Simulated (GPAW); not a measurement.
## AlH3 (R-3c): changed settings of a GW run in GPAW

A base run on AlH3 (R-3c), then changed inputs.

Main program and level: GPAW 26.7.0; LDA and many-body steps on it, plane waves.

### Step 1. Set-up

It takes space group R-3c (No. 167, trigonal). Conventional cell: a = 4.449 Å, b = 4.449 Å, c = 11.804 Å, α = 90.00°, β = 90.00°, γ = 120.00°. Al has 6 H at 1.72 Å nearest. Nearest to H lie 2 Al at 1.72 Å. Farther neighbours are not listed.

As a file:

```xyz
8
Lattice="2.2247 1.2844 3.9346 -2.2247 1.2844 3.9346 0.0000 -2.5688 3.9346" Properties=species:S:1:pos:R:3 pbc="T T T"
Al    0.0000    0.0000    0.0000
Al    0.0000    0.0000    5.9019
H     0.5695    1.2844    6.8855
H    -1.3971   -0.1490    6.8855
H     0.8276   -1.1354    6.8855
H    -0.5695   -1.2844    4.9182
H     1.3971    0.1490    4.9182
H    -0.8276    1.1354    4.9182
```

The cell and positions come from the Crystallography Open Database and are kept as given unless a step says otherwise.

### Step 2. Base

This step: GPAW 26.7.0; G0W0 on LDA, plane waves, PAW.

G0W0 replaces the xc potential by the self-energy, built once from these orbitals. Only a window of levels is corrected, while the sums run over the empty bands that the input names.

Contents of run.py:

```python
import json
import numpy as np
from gpaw.mpi import world
from gpaw.response.g0w0 import G0W0

gw = G0W0('full.gpw',
    filename='gw',
    kpts=[0, 4],
    bands=(4, 8),
    ecut=65,
    nbands=80,
    integrate_gamma='WS',
    ppa=True)
gw.calculate()
res = {mode: {k: v for k, v in r.items() if k != 'sigma_eskwn'}
       for mode, r in gw.all_results.items()}

if world.rank == 0:
    with open('result.json', 'w') as f:
        json.dump(res, f, default=lambda x: x.tolist())
```

The run is started by

```console
> mpirun -n 4 gpaw python run.py
```

Numbers of over 12 decimals in the logs are rounded to 6 here.

Output:

```text
Using integrator: PointIntegrator
FrequencyGridDescriptor(from 0.000+0.000j to 0.000+27.211j eV, 2 points)
Nonperiodic BCs:  [False False False]
Using integrator: PointIntegrator
FrequencyGridDescriptor(from 0.000+0.000j to 0.000+27.211j eV, 2 points)
Nonperiodic BCs:  [False False False]
  ___  _ _ _
 |   || | | |
 | | || | | |
 |__ ||_____|
 |___|

BZ k-points: Symmetries present (total): 6

  [... matrices ...]
64 k-points: 4 x 4 x 4 Monkhorst-Pack grid + [1/8,1/8,1/8]
14 k-points in the irreducible part of the Brillouin zone
       k-points in crystal coordinates                weights
   0:     0.00000000    0.00000000    0.00000000          1/64
   1:     0.25000000    0.00000000   -0.25000000          6/64
   2:     0.25000000    0.00000000    0.00000000          6/64
   3:     0.25000000    0.25000000   -0.25000000          6/64
   4:     0.25000000    0.25000000    0.00000000          6/64
   5:     0.25000000    0.25000000    0.25000000          2/64
   6:     0.50000000    0.00000000    0.00000000          3/64
   7:     0.50000000    0.00000000    0.25000000          6/64
   8:     0.50000000    0.25000000   -0.25000000          6/64
   9:     0.50000000    0.25000000    0.00000000          6/64
          ...
  13:     0.50000000    0.50000000    0.50000000          1/64

Distributing spins, k-points and bands (1 x 2 x 4) over 4 processes
Number of blocks: 1

Quasi particle states:
k-points (IBZ indices): [0, 4]
Band range: (4, 8)
  [... matrices ...]
Computational parameters:
Plane wave cut-off: 65 eV
Number of bands: 80
Coulomb cutoff: None
Broadening: 0.1 eV

fxc modes: GW
Kernel: RPA
Using Godby-Needs plasmon-pole approximation:
  Fitting energy: i*E0, E0 = 1.000 Hartree
Summing all q:

Calculating screened Coulomb potential
No Coulomb truncation
FrequencyGridDescriptor(from 0.000+0.000j to 0.000+27.211j eV, 2 points)
Removing empty qpoint cache files...

Calculating chi0 body with:
    Ground state adapter containing:
    Number of spins: 1
    Number of kpoints: 64
    Number of irreducible kpoints: 14
    Number of completely occupied states: 6
    Number of partially occupied states: 6
    Occupied states memory: 1.802032 M / cpu

    Linear response parametrization:
    q_c: [0.0, 0.0, 0.0]
    Number of frequency points: 2
    Planewave cutoff: 65.0
    Number of bands: 80
    Number of planewaves: 71
    Broadening (eta): 1e-06
    comm.size: 4
    kncomm.size: 4
    blockcomm.size: 1

    Memory estimate of potentially large arrays:
        chi0_wGG: 0.153839 M / cpu
Integrating chi0 body.

Symmetries of q_c:
    Direct symmetries (Uq -> q): 6
    Indirect symmetries (TUq -> q): 0
In total 6 allowed symmetries.

  [... matrices ...]
14 groups of equivalent kpoints. 78.125% reduction.

Integral kind: response function
Integrating chi0 head and wings.

Symmetries of q_c:
    Direct symmetries (Uq -> q): 6
    Indirect symmetries (TUq -> q): 0
In total 6 allowed symmetries.

  [... matrices ...]
14 groups of equivalent kpoints. 78.125% reduction.

Integral kind: response function wings

Calculating chi0 body with:
    Ground state adapter containing:
    Number of spins: 1
    Number of kpoints: 64
    Number of irreducible kpoints: 14
    Number of completely occupied states: 6
    Number of partially occupied states: 6
    Occupied states memory: 1.802032 M / cpu

    Linear response parametrization:
[... the further q-points ...]

Results:
f:      Occupation numbers
eps:     KS-eigenvalues [eV]
vxc:     KS vxc [eV]
exx:     Exact exchange [eV]
sigma:   Self-energies [eV]
dsigma:  Self-energy derivatives
Z:       Renormalization factors
qp:      QP-energies [eV]

k-point 0 (0): (0.000, 0.000, 0.000)                GW
band       f     eps     vxc     exx   sigma  dsigma       Z      qp
                                                                   GW
   4   1.000   0.511 -11.891 -15.286   2.169  -0.266   0.790  -0.458
   5   1.000   0.511 -11.891 -15.286   2.169  -0.266   0.790  -0.458
   6   0.000   2.518 -12.899  -8.374  -3.115  -0.236   0.809   3.659
   7   0.000   6.178  -8.528  -3.651  -3.879  -0.220   0.820   6.995

k-point 1 (4): (0.250, 0.250, 0.000)                GW
band       f     eps     vxc     exx   sigma  dsigma       Z      qp
                                                                   GW
   4   1.000  -1.386 -11.657 -15.511   2.539  -0.288   0.777  -2.408
   5   1.000   0.559 -11.704 -14.965   2.076  -0.264   0.791  -0.378
   6   0.000   4.706 -12.820  -8.074  -3.383  -0.246   0.802   5.801
   7   0.000   6.043  -8.873  -4.155  -3.751  -0.224   0.817   6.833
```

The job ended after 40 s (4 MPI ranks of Intel Xeon Platinum 8488C (Sapphire Rapids), shared host; peak memory 1.1 GiB; 2.7 min of CPU time).

Numbers from this step:

| Item | Value |
| --- | --- |
| G0W0 gap on the points computed | 4.037 eV |
| least direct G0W0 gap on the computed points | 4.117 eV |
| Z at the valence top | 0.7912 |
| Z at the conduction bottom | 0.8088 |
| starting gap on the mesh | 1.959 eV |
| k of the valence top | 0.25, 0.25, 0 |
| k of the conduction bottom | 0, 0, 0 |

The gap on the mesh goes from 1.96 eV to 4.04 eV, a correction of +2.08 eV.

### Step 3. Low response cutoff

Changes to run.py since step 2:

```diff
@@ -9,3 +9,3 @@
     bands=(4, 8),
-    ecut=65,
+    ecut=10,
     nbands=80,
```

The run is started by

```console
> mpirun -n 4 gpaw python run.py
```

Output:

```text
Using integrator: PointIntegrator
FrequencyGridDescriptor(from 0.000+0.000j to 0.000+27.211j eV, 2 points)
Nonperiodic BCs:  [False False False]
Using integrator: PointIntegrator
FrequencyGridDescriptor(from 0.000+0.000j to 0.000+27.211j eV, 2 points)
Nonperiodic BCs:  [False False False]
  ___  _ _ _
 |   || | | |
 | | || | | |
 |__ ||_____|
 |___|

BZ k-points: Symmetries present (total): 6

  [... matrices ...]
64 k-points: 4 x 4 x 4 Monkhorst-Pack grid + [1/8,1/8,1/8]
14 k-points in the irreducible part of the Brillouin zone
       k-points in crystal coordinates                weights
   0:     0.00000000    0.00000000    0.00000000          1/64
   1:     0.25000000    0.00000000   -0.25000000          6/64
   2:     0.25000000    0.00000000    0.00000000          6/64
[...]
9:     0.50000000    0.25000000    0.00000000          6/64
          ...
  13:     0.50000000    0.50000000    0.50000000          1/64

Distributing spins, k-points and bands (1 x 2 x 4) over 4 processes
Number of blocks: 1

Quasi particle states:
k-points (IBZ indices): [0, 4]
Band range: (4, 8)
  [... matrices ...]
Computational parameters:
Plane wave cut-off: 10 eV
Number of bands: 80
Coulomb cutoff: None
Broadening: 0.1 eV

fxc modes: GW
Kernel: RPA
Using Godby-Needs plasmon-pole approximation:
  Fitting energy: i*E0, E0 = 1.000 Hartree
Summing all q:

Calculating screened Coulomb potential
No Coulomb truncation
FrequencyGridDescriptor(from 0.000+0.000j to 0.000+27.211j eV, 2 points)
Removing empty qpoint cache files...

Calculating chi0 body with:
    Ground state adapter containing:
    Number of spins: 1
    Number of kpoints: 64
    Number of irreducible kpoints: 14
    Number of completely occupied states: 6
    Number of partially occupied states: 6
[...]
Number of frequency points: 2
    Planewave cutoff: 10.0
    Number of bands: 80
    Number of planewaves: 3
    Broadening (eta): 1e-06
    comm.size: 4
    kncomm.size: 4
    blockcomm.size: 1

    Memory estimate of potentially large arrays:
        chi0_wGG: 0.000274658 M / cpu
Integrating chi0 body.

Symmetries of q_c:
    Direct symmetries (Uq -> q): 6
    Indirect symmetries (TUq -> q): 0
In total 6 allowed symmetries.

  [... matrices ...]
14 groups of equivalent kpoints. 78.125% reduction.

Integral kind: response function
Integrating chi0 head and wings.

Symmetries of q_c:
    Direct symmetries (Uq -> q): 6
    Indirect symmetries (TUq -> q): 0
In total 6 allowed symmetries.

  [... matrices ...]
14 groups of equivalent kpoints. 78.125% reduction.

Integral kind: response function wings

Calculating chi0 body with:
    Ground state adapter containing:
    Number of spins: 1
    Number of kpoints: 64
    Number of irreducible kpoints: 14
    Number of completely occupied states: 6
    Number of partially occupied states: 6
    Occupied states memory: 1.802032 M / cpu

    Linear response parametrization:
[... the further q-points ...]

Results:
f:      Occupation numbers
eps:     KS-eigenvalues [eV]
vxc:     KS vxc [eV]
exx:     Exact exchange [eV]
sigma:   Self-energies [eV]
dsigma:  Self-energy derivatives
Z:       Renormalization factors
qp:      QP-energies [eV]

k-point 0 (0): (0.000, 0.000, 0.000)                GW
band       f     eps     vxc     exx   sigma  dsigma       Z      qp
                                                                   GW
   4   1.000   0.511 -11.891 -15.286   2.527  -0.211   0.826  -0.206
   5   1.000   0.511 -11.891 -15.286   2.527  -0.211   0.826  -0.206
   6   0.000   2.518 -12.899  -8.374  -2.604  -0.195   0.837   4.126
[...]
k-point 1 (4): (0.250, 0.250, 0.000)                GW
band       f     eps     vxc     exx   sigma  dsigma       Z      qp
                                                                   GW
[...]
6   0.000   4.706 -12.820  -8.074  -2.860  -0.205   0.830   6.273
   7   0.000   6.043  -8.873  -4.155  -3.290  -0.203   0.831   7.231
```

Wall time 38 s (4 MPI ranks); peak memory 1 GiB; 2.5 min of CPU time.

This step gave:

```
G0W0 gap on the points computed              : 4.251 eV
least direct G0W0 gap on the computed points : 4.332 eV
Z at the valence top                         : 0.8259
Z at the conduction bottom                   : 0.8371
starting gap on the mesh                     : 1.959 eV
k of the valence top                         : 0.25, 0.25, 0
k of the conduction bottom                   : 0, 0, 0
```

### Step 4. Treatment of q = 0

Changes to run.py since step 3:

```diff
@@ -9,5 +9,5 @@
     bands=(4, 8),
-    ecut=10,
+    ecut=65,
     nbands=80,
-    integrate_gamma='WS',
+    integrate_gamma='reciprocal',
     ppa=True)
```

The run is started by

```console
> mpirun -n 4 gpaw python run.py
```

Output:

```text
Using integrator: PointIntegrator
FrequencyGridDescriptor(from 0.000+0.000j to 0.000+27.211j eV, 2 points)
Nonperiodic BCs:  [False False False]
Using integrator: PointIntegrator
FrequencyGridDescriptor(from 0.000+0.000j to 0.000+27.211j eV, 2 points)
Nonperiodic BCs:  [False False False]
  ___  _ _ _
 |   || | | |
 | | || | | |
 |__ ||_____|
 |___|

BZ k-points: Symmetries present (total): 6

  [... matrices ...]
64 k-points: 4 x 4 x 4 Monkhorst-Pack grid + [1/8,1/8,1/8]
14 k-points in the irreducible part of the Brillouin zone
[...]
GW
   4   1.000   0.511 -11.891 -15.286   2.093  -0.261   0.793  -0.522
   5   1.000   0.511 -11.891 -15.286   2.093  -0.261   0.793  -0.522
   6   0.000   2.518 -12.899  -8.374  -3.056  -0.232   0.811   3.710
[...]
k-point 1 (4): (0.250, 0.250, 0.000)                GW
band       f     eps     vxc     exx   sigma  dsigma       Z      qp
                                                                   GW
[...]
6   0.000   4.706 -12.820  -8.074  -3.306  -0.242   0.805   5.867
   7   0.000   6.043  -8.873  -4.155  -3.681  -0.219   0.820   6.894
```

It took 43 s on 4 MPI ranks; peak memory 1.1 GiB.

This step gave:

| Quantity | Value |
| --- | --- |
| G0W0 gap on the points computed | 4.154 eV |
| least direct G0W0 gap on the computed points | 4.232 eV |
| starting gap on the mesh | 1.959 eV |
| k of the valence top | 0.25, 0.25, 0 |
| k of the conduction bottom | 0, 0, 0 |

Against G0W0 in GPAW (4×4×4 mesh, 80 bands, screening to 65 eV, Godby-Needs plasmon pole), the gap moves by +0.116 eV.

### Step 5. Fit frequency of the plasmon pole

Changes to run.py since step 4:

```diff
@@ -11,4 +11,5 @@
     nbands=80,
-    integrate_gamma='reciprocal',
-    ppa=True)
+    integrate_gamma='WS',
+    ppa=True,
+    E0=5.0)
 gw.calculate()
```

The run is started by

```console
> mpirun -n 4 gpaw python run.py
```

Output:

```text
Using integrator: PointIntegrator
FrequencyGridDescriptor(from 0.000+0.000j to 0.000+5.000j eV, 2 points)
Nonperiodic BCs:  [False False False]
Using integrator: PointIntegrator
FrequencyGridDescriptor(from 0.000+0.000j to 0.000+5.000j eV, 2 points)
Nonperiodic BCs:  [False False False]
  ___  _ _ _
 |   || | | |
 | | || | | |
 |__ ||_____|
 |___|

BZ k-points: Symmetries present (total): 6

  [... matrices ...]
64 k-points: 4 x 4 x 4 Monkhorst-Pack grid + [1/8,1/8,1/8]
14 k-points in the irreducible part of the Brillouin zone
[...]
GW
   4   1.000   0.511 -11.891 -15.286   2.300  -0.301   0.769  -0.331
   5   1.000   0.511 -11.891 -15.286   2.300  -0.301   0.769  -0.331
   6   0.000   2.518 -12.899  -8.374  -2.960  -0.262   0.792   3.758
[...]
k-point 1 (4): (0.250, 0.250, 0.000)                GW
band       f     eps     vxc     exx   sigma  dsigma       Z      qp
                                                                   GW
[...]
6   0.000   4.706 -12.820  -8.074  -3.262  -0.274   0.785   5.872
   7   0.000   6.043  -8.873  -4.155  -3.612  -0.249   0.801   6.928
```

The job ended after 44 s (4 MPI ranks; peak memory 1.1 GiB; 2.9 min of CPU time).

This step gave:

```
G0W0 gap on the points computed              : 4.010 eV
least direct G0W0 gap on the computed points : 4.089 eV
starting gap on the mesh                     : 1.959 eV
k of the valence top                         : 0.25, 0.25, 0
k of the conduction bottom                   : 0, 0, 0
```

Against G0W0 in GPAW (4×4×4 mesh, 80 bands, screening to 65 eV, Godby-Needs plasmon pole), the gap moves by −0.027 eV.

### Step 6. Response cutoff of 2 eV

Changes to run.py since step 5:

```diff
@@ -9,7 +9,6 @@
     bands=(4, 8),
-    ecut=65,
-    nbands=80,
+    ecut=2,
+    nbands=26,
     integrate_gamma='WS',
-    ppa=True,
-    E0=5.0)
+    ppa=True)
 gw.calculate()
```

The run is started by

```console
> mpirun -n 4 gpaw python run.py
```

Output:

```text
Using integrator: PointIntegrator
FrequencyGridDescriptor(from 0.000+0.000j to 0.000+27.211j eV, 2 points)
Nonperiodic BCs:  [False False False]
Using integrator: PointIntegrator
FrequencyGridDescriptor(from 0.000+0.000j to 0.000+27.211j eV, 2 points)
Nonperiodic BCs:  [False False False]
  ___  _ _ _
 |   || | | |
 | | || | | |
 |__ ||_____|
 |___|

BZ k-points: Symmetries present (total): 6

  [... matrices ...]
64 k-points: 4 x 4 x 4 Monkhorst-Pack grid + [1/8,1/8,1/8]
14 k-points in the irreducible part of the Brillouin zone
       k-points in crystal coordinates                weights
   0:     0.00000000    0.00000000    0.00000000          1/64
   1:     0.25000000    0.00000000   -0.25000000          6/64
   2:     0.25000000    0.00000000    0.00000000          6/64
[...]
9:     0.50000000    0.25000000    0.00000000          6/64
          ...
  13:     0.50000000    0.50000000    0.50000000          1/64

Distributing spins, k-points and bands (1 x 2 x 4) over 4 processes
Number of blocks: 1

Quasi particle states:
k-points (IBZ indices): [0, 4]
Band range: (4, 8)
  [... matrices ...]
Computational parameters:
Plane wave cut-off: 2 eV
Number of bands: 26
Coulomb cutoff: None
Broadening: 0.1 eV

fxc modes: GW
Kernel: RPA
Using Godby-Needs plasmon-pole approximation:
  Fitting energy: i*E0, E0 = 1.000 Hartree
Summing all q:

Calculating screened Coulomb potential
No Coulomb truncation
FrequencyGridDescriptor(from 0.000+0.000j to 0.000+27.211j eV, 2 points)
Removing empty qpoint cache files...

Calculating chi0 body with:
    Ground state adapter containing:
    Number of spins: 1
    Number of kpoints: 64
    Number of irreducible kpoints: 14
    Number of completely occupied states: 6
    Number of partially occupied states: 6
    Occupied states memory: 1.802032 M / cpu

    Linear response parametrization:
    q_c: [0.0, 0.0, 0.0]
    Number of frequency points: 2
    Planewave cutoff: 2.0
    Number of bands: 26
    Number of planewaves: 1
    Broadening (eta): 1e-06
    comm.size: 4
    kncomm.size: 4
    blockcomm.size: 1

    Memory estimate of potentially large arrays:
        chi0_wGG: 3.0517578125e-05 M / cpu
Integrating chi0 body.

Symmetries of q_c:
    Direct symmetries (Uq -> q): 6
    Indirect symmetries (TUq -> q): 0
In total 6 allowed symmetries.

  [... matrices ...]
14 groups of equivalent kpoints. 78.125% reduction.

Integral kind: response function
Integrating chi0 head and wings.

Symmetries of q_c:
    Direct symmetries (Uq -> q): 6
    Indirect symmetries (TUq -> q): 0
In total 6 allowed symmetries.

  [... matrices ...]
14 groups of equivalent kpoints. 78.125% reduction.

Integral kind: response function wings

Calculating chi0 body with:
    Ground state adapter containing:
    Number of spins: 1
    Number of kpoints: 64
    Number of irreducible kpoints: 14
    Number of completely occupied states: 6
    Number of partially occupied states: 6
    Occupied states memory: 1.802032 M / cpu

    Linear response parametrization:
    q_c: [0.25, 0.0, -0.25]
    Number of frequency points: 2
    Planewave cutoff: 2.0
    Number of bands: 26
    Number of planewaves: 1
    Broadening (eta): 1e-06
    comm.size: 4
    kncomm.size: 4
    blockcomm.size: 1

    Memory estimate of potentially large arrays:
        chi0_wGG: 3.0517578125e-05 M / cpu
Integrating chi0 body.

Symmetries of q_c:
    Direct symmetries (Uq -> q): 1
    Indirect symmetries (TUq -> q): 0
In total 1 allowed symmetries.

  [... matrices ...]
64 groups of equivalent kpoints. 0.0% reduction.

Integral kind: response function

[... 2 further calls ...]

--- the script ended with ---
ValueError: zero-size array to reduction operation maximum which has no identity
```

The job ended after 17 s (4 MPI ranks; peak memory 0.89 GiB).

The run stopped with an error after 17 s.

The program's words: ValueError: zero-size array to reduction operation maximum which has no identity

The fault put into this input: response cutoff of 2 eV.

### Step 7. Point off the mesh

Changes to run.py since step 6:

```diff
@@ -7,6 +7,6 @@
     filename='gw',
-    kpts=[0, 4],
+    kpts=[[0.137, 0.291, 0]],
     bands=(4, 8),
-    ecut=2,
-    nbands=26,
+    ecut=65,
+    nbands=80,
     integrate_gamma='WS',
```

The run is started by

```console
> mpirun -n 4 gpaw python run.py
```

Output:

```text

--- the script ended with ---
ValueError: Could not find k-point: [0.137, 0.291, 0]
```

It took 12 s on 4 MPI ranks; peak memory 0.6 GiB.

The run stopped with an error after 12 s.

The program's words: ValueError: Could not find k-point: [0.137, 0.291, 0]

The fault put into this input: point off the mesh.

### Step 8. Side by side

Times are wall times on 4 MPI ranks of Intel Xeon Platinum 8488C (Sapphire Rapids), shared host, good to a factor of about two.

| run | mesh | bands | screening cutoff (eV) | DFT gap (eV) | gap on the mesh (eV) | direct (eV) | time |
| --- | --- | --- | --- | --- | --- | --- | --- |
| base | 4×4×4 | 80 | 65 | 1.959 | 4.037 | 4.117 | 40 s |
| low response cutoff | 4×4×4 | 80 | 10 | 1.959 | 4.251 | 4.332 | 38 s |
| treatment of q = 0 | 4×4×4 | 80 | 65 | 1.959 | 4.154 | 4.232 | 43 s |
| fit frequency of the plasmon pole | 4×4×4 | 80 | 65 | 1.959 | 4.010 | 4.089 | 44 s |

### Step 9. Results

```
base                              : 4.037 eV
low response cutoff               : 4.251 eV
treatment of q = 0                : 4.154 eV
fit frequency of the plasmon pole : 4.010 eV
known limits                      : not at the basis limit
```

**Reading.** Low response cutoff: +0.214 eV against base (keys changed: ecut_chi). Treatment of q = 0: +0.116 eV against base (keys changed: integrate_gamma). Fit frequency of the plasmon pole: −0.027 eV against base (keys changed: E0). Bands and cutoff are finite, so the gap is not at the basis limit. The miss can reach some tenths of an eV and take either sign; the mesh is an error of its own. These stock PAW sets were not made for GW. In the G0W0 runs levels were corrected at 2 k points alone, so a gap called «on the mesh» is the least over those, and an edge elsewhere would be missed.

[Paths, hosts, dates, memory and timing lines, banners, echoed tables and standing remarks are left out of the program output.]

[Logs are printed without paths, hosts, clocks, repeated set-up lines and the standing remarks that a program may print on its own settings, such as how far it seeks lower states.]

[Runs of the session that timed out or met a known fault of the program may be left out.]

[Hosts, paths, dates, database ids (printed as entryN), source tags and the programs' standing remarks are cut or masked in the printed files.]
